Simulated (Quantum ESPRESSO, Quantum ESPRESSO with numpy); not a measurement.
Entries from a set of simulations; values are calculated unless marked as measured.

```
Band extrema and thermoelectric coefficients of BeS
1.0
     0.00000    2.39787    2.39787
     2.39787    0.00000    2.39787
     2.39787    2.39787    0.00000
Be S
1 1
Direct
  0.00000 0.00000 0.00000
  0.25000 0.25000 0.25000
# method: DFT LDA, scalar-relativistic, plane waves, PseudoDojo norm-conserving pseudopotentials
# program: Quantum ESPRESSO 7.5 and Quantum ESPRESSO with numpy post-processing
# settings of one run: cutoff 88 Ry, 8×8×8 k-mesh, fixed occupations, SCF threshold 1.00e-11 Ry
# cost: 6 runs, 68 s in all on 4 MPI ranks of Arm Neoverse V2, shared host (the runs of this entry)
# notes: The database entry behind the starting cell differs from later determinations by our own check (0.1 to 0.3 % short, probably kX units). Semilocal functionals usually give gaps that are too small, and light masses that are too light along with them. Without spin–orbit coupling the valence top is threefold; the coupling would split off one band and change the heavy-hole masses.
# gap: 2.830 eV, indirect
# valence-band maximum: Γ
# conduction-band minimum: X
# electron masses (mₑ): 0.276, 0.276, 0.796
# electron valleys: 3
# hole masses along [100], from the top branch down (mₑ): 0.528, 0.528, 0.338
# hole masses along [111], from the top branch down (mₑ): 1.27, 1.27, 0.193
# Seebeck coefficient at 300 K, n-type 1e19 cm⁻³ (x, y, z): -274, -274, -274 µV/K
# Seebeck coefficient at 300 K, p-type 1e19 cm⁻³ (x, y, z): 402, 402, 402 µV/K
```

[Launcher and loader lines and one remark on files are left out of these logs.]

[Logs are printed without paths, hosts, clocks, repeated set-up lines and the standing remarks that a program may print on its own settings, such as how far it seeks lower states.]

[Hosts, paths, dates, database ids (printed as entryN), source tags and the programs' standing remarks are cut or masked in the printed files.]
